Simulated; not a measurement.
# VS2 (model structure): what the settings do to the optical spectrum, part 2 of 2

How far do the settings move the optical read-outs of VS2 (model structure)? The structure is a model built here, which may or may not match a known phase.

DFT, PBE, plane-wave PAW, default files, scalar-relativistic, independent-particle optical response without local fields.

So far. Step 6 (Cutoff, 600 eV): The strongest peak stays at 3.79 eV, at 1.5 times the base run's time.

## 7. Uniaxial strain, x -2.0 %

How does the response follow a deformation of the cell?

The input, input.yaml:

```yaml
crystal:
  lattice:
    - [3.1162946417, -2.9e-09, 0.0]
    - [1.5581473233, 2.7538676775, 0.0]
    - [0.0, 0.0, 17.98]
  atoms:
    - { symbol: V, position: [0.6666666667, 0.6666666667, 0.5000007669], spin: 2.0 }
    - { symbol: S, position: [0.0, 0.0, 0.582803947] }
    - { symbol: S, position: [0.0, 0.0, 0.417196053] }
magnetization:
  spin_polarized: true
kpoints:
  mp_grid: { grid: [13, 13, 1] }
scf:
  occupations: { method: fermi_dirac, width: 0.05 }
hamiltonian:
  xc: pbe
  pseudopotentials: { kind: paw }
output:
  optics:
    e_range: [0, 15]
    de: 0.05
    sigma: 0.15
    drude_damping: 0.05
    nscf_kmesh: { grid: [24, 24, 1] }
    bands: { spectra_wanted_up_to: 15 }
```

Command:

```console
$ dft run input.yaml --threads 4 --pin off --max-ram 8192MiB --backend cpu --events-out ev --progress --plain --runs-dir out
```

Run time: 2.2 min. Hardware: 4 threads of Intel Xeon Platinum 8175M at 2.50GHz (Skylake/Cascade Lake), shared host; peak memory 3.3 GiB; 8.5 min of CPU time.

Numbers from this step:

```
magnetization                                       : 0.9128 μB
absolute magnetization                              : 1.074 μB
site moments                                        : 0.7429, -0.02326, -0.02326 μB
strongest absorbance peak                           : 3.797 eV
peak absorbance                                     : 21.93 %
bands summed                                        : 50
spectra valid up to                                 : 20.71 eV
program's estimate of the k-sum error in Im epsilon : 0.03 %
```

The atoms keep their fractional positions in the strained cell; they aren't relaxed.

The strongest peak goes from 3.79 to 3.80 eV, at 2.4 times the base run's time.

## 8. Settings drawn wide

A setting or two is moved away from the usual value to see whether the spectrum cares.

input.yaml, the sections that differ from step 7:

```yaml
crystal:
  lattice:
    - [3.1798924915, -2.9e-09, 0.0]
    - [1.5899462483, 2.7538676775, 0.0]
    - [0.0, 0.0, 17.98]
  atoms:
    - { symbol: V, position: [0.6666666667, 0.6666666667, 0.5000007669], spin: 2.0 }
    - { symbol: S, position: [0.0, 0.0, 0.582803947] }
    - { symbol: S, position: [0.0, 0.0, 0.417196053] }
scf:
  occupations: { method: fermi_dirac, width: 0.05 }
  initial_density: { chi_scale: 0.3 }
hamiltonian:
  xc: pbe
  pseudopotentials: { kind: paw }
  hubbard: { sites: [{ species: V, l: d, u_eff: 4.0 }], double_counting: fll }
# magnetization, kpoints, output: as in step 7
```

It took 2.4 min on 4 threads; peak memory 2.2 GiB.

Read-outs, printed or worked out from the files:

- magnetization: 1.001 μB
- absolute magnetization: 1.891 μB
- site moments: 1.187, -0.1679, -0.1679 μB
- strongest absorbance peak: 9.905 eV
- peak absorbance: 18.89 %
- spectra valid up to: 21.41 eV
- program's estimate of the k-sum error in Im epsilon: 0.08 %
- electrons in the f-sum: 17.01

The bands touch at points that the ground state's mesh misses, so this is a semimetal, and its carriers come from the smearing.

The runs together. Table of absorbance of the free sheet by photon energy; read off at these points:

```
photon energy (eV)  base run (%)  settings drawn wide (%)
             0.500        0.0639                     1.38
             0.750         0.405                     1.89
             1.000          2.80                     1.89
             1.250          5.20                     2.04
             1.500          4.86                     2.03
             1.750          6.11                     1.33
             2.000          11.6                     2.43
             2.100          12.8                     4.23
             2.250          10.1                     6.08
             2.500          3.50                     7.60
             2.750          4.23                     11.5
             3.000          10.7                     10.9
             3.250          14.6                     9.82
             3.500          17.4                     16.3
             3.600          19.7                     18.2
             3.750          21.0                     16.5
             3.800          21.0                     15.6
             4.000          18.0                     14.6
             4.250          13.6                     15.3
             4.500          11.3                     14.5
             4.750          12.2                     15.1
             5.000          10.3                     16.2
             5.250          12.3                     13.2
             5.450          13.6                     8.18
             5.500          13.4                     7.69
             5.750          11.4                     7.45
             6.000          5.86                     9.03
             6.250          4.86                     6.11
             6.500          4.00                     5.89
             6.750          3.24                     3.44
             7.000          2.83                     3.29
             7.250          2.27                     3.46
             7.500          2.54                     3.21
             7.750          2.64                     2.87
             8.000          2.64                     2.84
             8.250          2.13                     2.71
             8.500          2.70                     3.64
             8.750          3.82                     7.28
             9.000          9.41                     11.2
             9.250          10.4                     12.9
             9.500          15.1                     18.1
             9.750          17.3                     17.7
             9.900          19.5                     18.9
            10.000          20.2                     18.2
            10.250          17.5                     15.3
            10.500          14.5                     14.0
            10.750          14.6                     14.4
            11.000          13.5                     13.6
            11.250          11.8                     12.1
            11.500          12.2                     11.6
            11.750          10.5                     11.2
            12.000          9.25                     10.7
            12.250          10.3                     11.5
            12.500          12.8                     12.9
            12.650          14.0                     13.5
            12.750          13.4                     12.3
            13.000          9.21                     9.70
            13.250          7.93                     8.25
            13.500          7.39                     7.79
            13.750          8.09                     8.34
            14.000          8.36                     7.75
            14.250          7.76                     7.41
            14.500          6.67                     6.03
            14.750          6.85                     6.80
            15.000          6.12                     6.05
```

The strongest peak, at 3.79 eV before, now lies at 9.91 eV (another peak of like height takes the lead), at 2.7 times the base run's time.

## 9. Summary of results

```yaml
strongest_absorbance_peak: 3.79 eV
peak_absorbance: 21.0 %
```

In the base run the highest peak of the absorbance, the carriers’ rise at the lowest energies apart, is 21.0 % of normally incident light, at 3.79 eV (E ∥ x, up to 15 eV). The carriers' damping of 0.05 eV is typed, not computed; it shapes the response at the lowest energies. The magnetic state comes from one start and need not be the lowest. In the base run the cell is 18.0 Å high, and the in-plane polarisability is (ε − 1) times that height over 4π; a run in another cell uses its own height. Bands touch or overlap by little at this level, so the carriers are few and their weight hangs on smearing, mesh and functional. The Fermi-Dirac width of 0.05 eV acts as an electron temperature of 580 K in the carriers' term.

[Logs are printed without paths, hosts, clocks, repeated set-up lines and the standing remarks that a program may print on its own settings, such as how far it seeks lower states.]

[Hosts, paths, dates, database ids (printed as entryN), source tags and the programs' standing remarks are cut or masked in the printed files.]
